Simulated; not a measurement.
# What other settings do to the phonons of RaF2 (Fm-3m), part 2 of 2

Aim: a phonon run on RaF2 (Fm-3m) at the usual settings, then tests of other inputs against it.

DFT PBEsol, scalar-relativistic, plane waves, PAW.

So far, highest frequency on the path or at a solved wavevector (cm⁻¹): step 3 (response at finite wavevector) 304.

The database entry behind the starting cell is an old determination (1936), so it need not match the best structure at ambient conditions.

## 5. Test: first element's mass doubled

The change under test: first element's mass doubled. Force constants stay, and frequencies scale with the masses. Against the base run the input also has a 2×2×2 q mesh and no typed dielectric and Born tensors.

input.yaml reads:

```yaml
crystal:
  lattice:
    - [0.0, 3.184, 3.184]
    - [3.184, 0.0, 3.184]
    - [3.184, 3.184, 0.0]
  atoms:
    - { symbol: Ra, position: [0.0, 0.0, 0.0] }
    - { symbol: F, position: [0.25, 0.25, 0.25] }
    - { symbol: F, position: [0.75, 0.75, 0.75] }
kpoints:
  mp_grid: { grid: [8, 8, 8] }
hamiltonian:
  xc: pbesol
scf:
  occupations: { method: fixed }
output:
  eigenvalues: true
phonons:
  method: dfpt
  qmesh: [2, 2, 2]
  temperatures: { t_max: 400, t_step: 50 }
  qpath:
    path:
      - [[0.0, 0.0, 0.0], [0.5, 0.0, 0.5], [0.625, 0.25, 0.625]]
      - [[0.375, 0.375, 0.75], [0.0, 0.0, 0.0], [0.5, 0.5, 0.5], [0.5, 0.25, 0.75], [0.5, 0.0, 0.5]]
    npoints: 10
  masses: [{ species: Ra, mass: 452.051 }]
```

Launch:

```bash
$ dft run input.yaml --threads 8 --pin off --max-ram 16384MiB --backend cpu --events-out ev --progress --plain --runs-dir out
```

Numbers of over 12 decimals in the logs are rounded to 6 here.

The log of the run:

```text
[...]
Crystal: 3 atoms, lattice volume = 64.558 Å³
Basis set: ecut = 540 eV, 1837 PW (Γ), exchange–correlation on 80×80×80 points (8 copies of the dense FFT grid, shifted against one another)
Bands: 21, of which v1, the nominal top of the filled ones, is band 17 counted from 1 (16 counted from 0)
Symmetry: 48 space group operations
k-points: 29 of 512
[...]
SCF iter   1: F=—  HF=-16800.465902 eV  |F-HF|=—  |Δ(HF+E_count)|=         —  Δρ=2.34e-1  dr2=3.30e1  ethr=3.10e-3  ⟨swp⟩=6.1  Hψ=2766  notcnv=0  defer=43
[...]
SCF iter  11: F=-16792.041591 eV  HF=-16792.041591 eV  |F-HF|=7.28e-12  |Δ(HF+E_count)|=  2.91e-11  Δρ=2.39e-8  dr2=1.95e-13  ethr=1.00e-12  ⟨swp⟩=11.3  Hψ=4717  notcnv=0
SCF 1 converged in 11 iterations: F = -16792.041591 eV  dr2 = 1.95e-13
[...]
k-points: 59 of 512 (irreducible under 8 space group operations, time reversal used)
[...]
iter 1 solved again at ethr=3.76e-7 eV; its pass at ethr=3.10e-3 eV (dr2=1.28e-4 eV) is discarded
SCF iter   1: F=—  HF=-16792.041592 eV  |F-HF|=—  |Δ(HF+E_count)|=         —  Δρ=1.65e-6  dr2=1.28e-9  ethr=3.76e-7  ⟨swp⟩=3.5  Hψ=8823  notcnv=0  defer=114
eigensolver tolerance schedule: the retry pair's looser diagonalisation over-reported the residual by 100267.06 of it (diagonalisation noise at an unbounded share of the residual, at the tolerance the schedule requests for it); recorded, not acted on — ethr = c·dr2/N_el stays at c = 1.0e-1
[...]
SCF iter   2: F=—  HF=-16792.041591 eV  |F-HF|=—  |Δ(HF+E_count)|=   9.41e-7  Δρ=2.59e-6  dr2=2.96e-9  ethr=3.75e-12  ⟨swp⟩=4.3  Hψ=3959  notcnv=0  defer=94
[...]
SCF iter   5: F=-16792.041591 eV  HF=-16792.041591 eV  |F-HF|=4.37e-11  |Δ(HF+E_count)|=  2.55e-11  Δρ=3.59e-7  dr2=6.04e-11  ethr=1.00e-12  ⟨swp⟩=6.5  Hψ=5586  notcnv=0
SCF 2 converged in 5 iterations: F = -16792.041591 eV  dr2 = 6.04e-11
[...]
SCF converged after 11 iterations
Free energy (F): -16792.041591 eV
[...]
Internal energy: -16792.041591 eV  (E = F + TS)
E sigma→0 (E₀):  -16792.041591 eV
Fermi energy:    4.665926 eV
[...]
--- Band table (eV; the first three rows and the last of 29) ---
  k-point 0: bands = [... 13 lower, 3.1845, 4.4930, 4.4930, 4.4930, 10.6069, 14.3775, 14.3775, 16.4907]
  k-point 1: bands = [... 13 lower, 3.3569, 4.3725, 4.4876, 4.4876, 11.0044, 14.3179, 14.3179, 16.2490]
  k-point 2: bands = [... 13 lower, 3.7597, 4.1413, 4.4876, 4.4876, 11.9416, 14.2267, 14.2267, 15.5856]
  k-point 28: bands = [... 13 lower, 4.2968, 4.3133, 4.3630, 4.3630, 12.1090, 14.8371, 14.9076, 14.9076]
[...]
ASR residual: 1.277e-4 → 0.000e0 eV/Å²; symmetrization residual: 2.855e-6 eV/Å²
  ASR residual per site (eV/Å²): 1.28e-4 8.90e-6 8.90e-6
  Γ frequencies (cm⁻¹): 0.00 0.00 0.00 152.90 152.90 152.90 221.27 221.27 221.27
  Unit cell's response to a homogeneous field, on a k mesh of 8×8×8: 1 representative field direction (Σ response iterations 7)
  ε∞ (high-frequency dielectric tensor):
        2.427021    -0.000000     0.000000
        0.000000     2.427021     0.000000
        0.000000     0.000000     2.427021
  ε⁰ (static dielectric tensor): not given — the deck does not say what the cell's rigid motions are, and on a molecule in a box or a wire the rigid rotations would enter the sum over the modes at Γ. For a crystal or a slab, whose only rigid motions are the translations, set phonons.rigid_motions: translations.
  Born effective charges Z* (e; rows j = field, columns β = displacement):
    site 0:
         2.64015   -0.00000   -0.00000
         0.00000    2.64015    0.00000
         0.00000    0.00000    2.64015
    site 1:
        -1.32008    0.00000    0.00000
        -0.00000   -1.32008   -0.00000
         0.00000   -0.00000   -1.32008
    site 2:
        -1.32008    0.00000    0.00000
        -0.00000   -1.32008   -0.00000
         0.00000   -0.00000   -1.32008
  Z* charge neutrality: 8.715e-6 e pre-enforcement
[...]
optical modes at Γ without the LO–TO term, one row a degenerate level:
      ω (cm⁻¹)  modes    IR ((D/Å)²/amu)
        152.90      3            13.7640
        221.27      3             0.0000
  optical modes at Γ + LO–TO along q̂ = [1.0000, 0.0000, 0.0000]:
      ω (cm⁻¹)  modes    IR ((D/Å)²/amu)
        152.90      2             9.1760
        221.27      3             0.0000
        292.97      1             4.5880
  optical modes at Γ + LO–TO along q̂ = [0.0000, 1.0000, 0.0000]:
      ω (cm⁻¹)  modes    IR ((D/Å)²/amu)
        152.90      2             9.1760
        221.27      3             0.0000
        292.97      1             4.5880
  optical modes at Γ + LO–TO along q̂ = [0.0000, 0.0000, 1.0000]:
      ω (cm⁻¹)  modes    IR ((D/Å)²/amu)
        152.90      2             9.1760
        221.27      3             0.0000
        292.97      1             4.5880
--- Phonons (arbitrary-q DFPT): 3 irreducible q on the 2×2×2 mesh ---
[...]
interpolated dispersion: 63 rows × 9 modes
[...]
```

The job ended after 18 s (8 threads of Intel Xeon 6975P-C (Granite Rapids), shared host; peak memory 1.4 GiB).

This step gave:

| Property | Result |
| --- | --- |
| miss of the charge sum rule | 8.72e-6 e |
| highest frequency on the path or at a solved wavevector | 295.6 cm⁻¹ |
| mean frequency | 150.5 cm⁻¹ |
| Debye temperature (second moment) | 314 K |
| logarithmic mean frequency | 124.1 cm⁻¹ |
| lowest optical zone-centre mode | 152.9 cm⁻¹ |
| top of the zone-centre spectrum with the field | 293.0 cm⁻¹ |
| lowest mode on the q mesh (acoustic modes at Γ apart) | 36.06 cm⁻¹ |
| zero-point energy per atom | 27.99 meV |
| heat capacity at 300 K | 23.64 J/(mol atoms K) |
| vibrational entropy at 300 K | 38.56 J/(mol atoms K) |
| edges of the widest gap between branches, on path and mesh | 81.8, 135.9 cm⁻¹ |

Frequencies (cm⁻¹) solved at each irreducible wavevector; negative means imaginary. Frequencies by wavevector, by row:

```csv
q in reciprocal lattice units,star,mode 1,mode 2,mode 3,mode 4,mode 5,mode 6,mode 7,mode 8,mode 9
0 0 0,1,0,0,0,152.9,152.9,152.9,221.3,221.3,221.3
0 0 -0.5,4,36.1,36.1,76.8,171,171,194.2,201.4,201.4,268.6
0 -0.5 -0.5,3,48.7,48.7,81.8,135.9,163.3,163.3,199.9,199.9,295.6
```

With first element's mass doubled the modes at Γ move by up to 5.8 cm⁻¹.

## 6. Test: a typed displacement of 0.08 Å

The change under test: a typed displacement of 0.08 Å. A short step drowns in force noise and a long one picks up anharmonic terms. Against the base run the input also has finite displacements, to which this key belongs, in place of linear response, in a 2×2×2 supercell and no typed dielectric and Born tensors.

Edit input.yaml of step 5 so:

```diff
@@ -18,4 +18,4 @@
 phonons:
-  method: dfpt
-  qmesh: [2, 2, 2]
+  method: fd
+  supercell: [2, 2, 2]
   temperatures: { t_max: 400, t_step: 50 }
@@ -26,2 +26,2 @@
     npoints: 10
-  masses: [{ species: Ra, mass: 452.051 }]
+  amplitude: 0.08
```

The log of the run:

```text
[...]
Crystal: 24 atoms, lattice volume = 516.463 Å³
Basis set: ecut = 540 eV, 14649 PW (Γ), exchange–correlation on 160×160×160 points (8 copies of the dense FFT grid, shifted against one another)
Bands: 164, of which v1, the nominal top of the filled ones, is band 136 counted from 1 (135 counted from 0)
Symmetry: 384 space group operations
k-points: 8 of 64
[...]
SCF iter   1: F=—  HF=-134336.332728 eV  |F-HF|=—  |Δ(HF+E_count)|=         —  Δρ=9.55e-9  dr2=3.26e-13  ethr=3.68e-12  ⟨swp⟩=3.0  Hψ=3284  notcnv=0
[...]
SCF iter   2: F=-134336.332728 eV  HF=-134336.332728 eV  |F-HF|=2.91e-11  |Δ(HF+E_count)|=  2.91e-11  Δρ=5.58e-9  dr2=7.39e-14  ethr=1.00e-12  ⟨swp⟩=2.0  Hψ=2025  notcnv=0
SCF 1 converged in 2 iterations: F = -134336.332728 eV  dr2 = 7.39e-14
[...]
Crystal: 3 atoms, lattice volume = 64.558 Å³
Basis set: ecut = 540 eV, 1837 PW (Γ), exchange–correlation on 80×80×80 points (8 copies of the dense FFT grid, shifted against one another)
Bands: 21, of which v1, the nominal top of the filled ones, is band 17 counted from 1 (16 counted from 0)
Symmetry: 48 space group operations
k-points: 59 of 512 (irreducible under 8 space group operations, time reversal used)
[...]
SCF iter   5: F=-16792.041591 eV  HF=-16792.041591 eV  |F-HF|=6.55e-11  |Δ(HF+E_count)|=  1.46e-11  Δρ=3.72e-7  dr2=6.50e-11  ethr=1.00e-12  ⟨swp⟩=6.5  Hψ=5576  notcnv=0
SCF 2 converged in 5 iterations: F = -16792.041591 eV  dr2 = 6.50e-11
[...]
Symmetry: 8 space group operations
k-points: 13 of 64 (time reversal used)
[...]
SCF iter  11: F=-134336.314284 eV  HF=-134336.314284 eV  |F-HF|=2.91e-11  |Δ(HF+E_count)|=  3.49e-10  Δρ=1.23e-7  dr2=5.10e-11  ethr=1.00e-12  ⟨swp⟩=4.0  Hψ=6677  notcnv=0
SCF 3 converged in 11 iterations: F = -134336.314284 eV  dr2 = 5.10e-11
Symmetry: 4 space group operations
k-points: 18 of 64 (time reversal used)
[...]
SCF iter  11: F=-134336.323790 eV  HF=-134336.323790 eV  |F-HF|=2.91e-11  |Δ(HF+E_count)|=    0.00e0  Δρ=4.22e-8  dr2=7.16e-12  ethr=1.00e-12  ⟨swp⟩=3.0  Hψ=8952  notcnv=0
SCF 4 converged in 11 iterations: F = -134336.323790 eV  dr2 = 7.16e-12
[...]
SCF converged after 2 iterations
Free energy (F): -134336.332728 eV
[...]
Internal energy: -134336.332728 eV  (E = F + TS)
E sigma→0 (E₀):  -134336.332728 eV
Fermi energy:    4.665927 eV
[...]
--- Band table (eV; the first three rows and the last of 8) ---
  k-point 0: bands = [... 132 lower, 4.5315, 4.5315, 4.5315, 4.5315, 10.6069, 11.8555, 11.8555, 11.8555, ... 24 higher]
  k-point 1: bands = [... 132 lower, 4.5417, 4.5475, 4.5475, 4.5475, 11.0044, 11.9817, 11.9817, 11.9817, ... 24 higher]
  k-point 2: bands = [... 132 lower, 4.5447, 4.5447, 4.5447, 4.5447, 11.9416, 11.9416, 12.3680, 12.3680, ... 24 higher]
  k-point 7: bands = [... 132 lower, 4.6302, 4.6302, 4.6302, 4.6302, 12.3316, 12.3316, 12.3316, 12.3316, ... 24 higher]
--- Phonons: 2 displaced members + reference (amplitude 0.08 Å, Σ member SCF iterations 22) ---
  symmetry images taken by strict's conditions (phonons.symmetry_images: auto; settled by no image being taken that strict refuses)
  ASR residual: 3.819e-3 → 0.000e0 eV/Å²; symmetrization residual: 6.046e-4 eV/Å²
  largest component of a force at the reference: 1.3e-18 eV/Å
  ASR residual per site (eV/Å²): 3.82e-3 1.94e-3 1.94e-3
  Γ frequencies (cm⁻¹): 0.00 0.00 0.00 158.78 158.78 158.78 221.62 221.62 221.62
[...]
ε∞ (high-frequency dielectric tensor):
        2.427021    -0.000000    -0.000000
        0.000000     2.427021     0.000000
        0.000000     0.000000     2.427021
[...]
Born effective charges Z* (e; rows j = field, columns β = displacement):
    site 0:
         2.64015   -0.00000    0.00000
         0.00000    2.64015    0.00000
         0.00000    0.00000    2.64015
    site 1:
        -1.32008    0.00000   -0.00000
        -0.00000   -1.32008   -0.00000
         0.00000   -0.00000   -1.32008
    site 2:
        -1.32008    0.00000   -0.00000
        -0.00000   -1.32008   -0.00000
         0.00000   -0.00000   -1.32008
  Z* charge neutrality: 8.710e-6 e pre-enforcement
[...]
optical modes at Γ without the LO–TO term, one row a degenerate level:
      ω (cm⁻¹)  modes    IR ((D/Å)²/amu)
        158.78      3            14.8312
        221.62      3             0.0000
  optical modes at Γ + LO–TO along q̂ = [1.0000, 0.0000, 0.0000]:
      ω (cm⁻¹)  modes    IR ((D/Å)²/amu)
        158.78      2             9.8875
        221.62      3             0.0000
        304.15      1             4.9437
  optical modes at Γ + LO–TO along q̂ = [0.0000, 1.0000, 0.0000]:
      ω (cm⁻¹)  modes    IR ((D/Å)²/amu)
        158.78      2             9.8875
        221.62      3             0.0000
        304.15      1             4.9437
  optical modes at Γ + LO–TO along q̂ = [0.0000, 0.0000, 1.0000]:
      ω (cm⁻¹)  modes    IR ((D/Å)²/amu)
        158.78      2             9.8875
        221.62      3             0.0000
        304.15      1             4.9437
[...]
```

The job ended after 33 s (8 threads; peak memory 5.6 GiB).

This step gave:

```yaml
atoms_in_the_supercell: 24
sum_rule_residual_before_enforcement: 0.003819 eV/Å²
miss_of_the_charge_sum_rule: 8.71e-6 e
highest_frequency_on_the_path_or_at_a_solved_wavevector: 304.1 cm⁻¹
mean_frequency: 158.2 cm⁻¹
debye_temperature_second_moment: 321 K
logarithmic_mean_frequency: 139.3 cm⁻¹
highest_optical_mode_at_the_zone_centre_no_lo_to_term: 221.6 cm⁻¹
lowest_optical_zone_centre_mode: 158.8 cm⁻¹
top_of_the_zone_centre_spectrum_with_the_field: 304.1 cm⁻¹
zero_point_energy_per_atom: 29.42 meV
heat_capacity_at_300_k: 23.58 J/(mol atoms K)
vibrational_entropy_at_300_k: 35.69 J/(mol atoms K)
```

Without the LO-TO term. Patterns of degenerate modes are one choice out of their space. The modes at Γ (shares of kinetic energy by element, %):

```csv
mode,frequency (cm⁻¹),symmetry,Ra %,F %
1,0.0,acoustic,86,14
2,0.0,acoustic,86,14
3,0.0,acoustic,86,14
4,158.8,T1u,14,86
5,158.8,T1u,14,86
6,158.8,T1u,14,86
7,221.6,T2g,0,100
8,221.6,T2g,0,100
9,221.6,T2g,0,100
```

With finite displacements and a typed displacement of 0.08 Å in place of linear response, the modes at Γ move by up to 0.3 cm⁻¹.

## 7. Results

| Quantity | Value |
| --- | --- |
| highest optical mode at the zone centre (no LO-TO term), base | 221 cm⁻¹ |
| lowest optical zone-centre mode, base | 159 cm⁻¹ |
| highest optical mode at the zone centre (no LO-TO term), first element's mass doubled | 221 cm⁻¹ |
| lowest optical zone-centre mode, first element's mass doubled | 153 cm⁻¹ |
| highest optical mode at the zone centre (no LO-TO term), a typed displacement of 0.08 Å | 222 cm⁻¹ |
| lowest optical zone-centre mode, a typed displacement of 0.08 Å | 159 cm⁻¹ |

What this shows: Of the tests that ran, the largest move (5.8 cm⁻¹) comes with first element's mass doubled. With Raman on, field off the run was refused at the start: Raman tensors without the field response. With first element's mass doubled the modes at Γ move by up to 5.8 cm⁻¹. With finite displacements and a typed displacement of 0.08 Å in place of linear response, the modes at Γ move by up to 0.3 cm⁻¹. The volume was held at that of the database entry and not relaxed, so the modes belong to a cell under -0.96 GPa at this level. The program warns that the interpolation holds no quadrupole term, so branches close to Γ can be off in this crystal. Spin-orbit coupling is left out, which can matter for the heavy elements here. These are harmonic frequencies at zero temperature: anharmonic shifts, linewidths and thermal expansion are left out.

[Logs are printed without paths, hosts, clocks, repeated set-up lines and the standing remarks that a program may print on its own settings, such as how far it seeks lower states.]

[Hosts, paths, dates, database ids (printed as entryN), source tags and the programs' standing remarks are cut or masked in the printed files.]
